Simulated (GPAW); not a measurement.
Records of electronic-structure calculations.

```
F K-edge XANES of VF3 (P-1)
1.0
     5.05196    0.00000    0.00000
     2.49215    4.40223    0.00000
     2.48161    1.44123    4.45865
V F
2 6
Direct
  0.00000 0.00000 0.00000
  0.50000 0.50000 0.50000
  0.62602 0.25797 0.24617
  0.13107 0.37019 0.74883
  0.24183 0.87562 0.25276
  0.37398 0.74203 0.75383
  0.86893 0.62981 0.25117
  0.75817 0.12438 0.74724
# method: X-ray absorption from dipole matrix elements to empty bands, plane-wave PAW LDA+U (and 1 further level or step)
# program: GPAW 26.7.0
# settings of one run: Hubbard u V: 3 eV, absorber element F, edge K, core hole FCH, cutoff 500 eV, 3×3×3 k-mesh, smearing width 0.02 eV, collinear spin, charge keyword 0 e, hole distance 5.052 Å, k mesh spectrum 4×4×4, empty bands 72, core width tabulated 0.2089 eV, starting moments 2 -2 0 0 0 0 0 0 μB
# cost: 7 runs, 11 min in all on 4 MPI ranks of Intel Xeon Platinum 8488C (Sapphire Rapids), shared host (the runs of this entry)
# notes: 1 further run of this session is left out of this account as redundant. The holes are only 5.1 Å apart, so the shape is probably not converged with cell size; no larger cell was run here. The mesh is coarse (0.38 Å⁻¹ between points), so small maxima may be mesh ripples. The structure is a computed Materials Project entry and may be a hypothetical form.
# absorber and edge: F K, atom 3 of the ground-state input (counted from 1)
# surroundings: 1 V at 1.92 Å and 1 V at 1.96 Å (bent, 143°, site symmetry 1)
# highest intensity below 16 eV: 10.0 eV above the zero, height 1.84
# photon energy of the zero (spin-polarised hole, raw): 678.7 eV (LDA puts this hole about 5 eV below PBE, itself good to a few eV)
```

[Logs are printed without paths, hosts, clocks, repeated set-up lines and the standing remarks that a program may print on its own settings, such as how far it seeks lower states.]

[Hosts, paths, dates, database ids (printed as entryN), source tags and the programs' standing remarks are cut or masked in the printed files.]

[Lists of maxima count a maximum above −3 eV only where it reaches 4 % of the highest in the window and stands out from its surroundings by 2 % of it (1.5 % where it reaches 55 %); shoulders and weaker maxima are passed over, and of the rest the first, up to two pre-edge ones and the few strongest are named.]
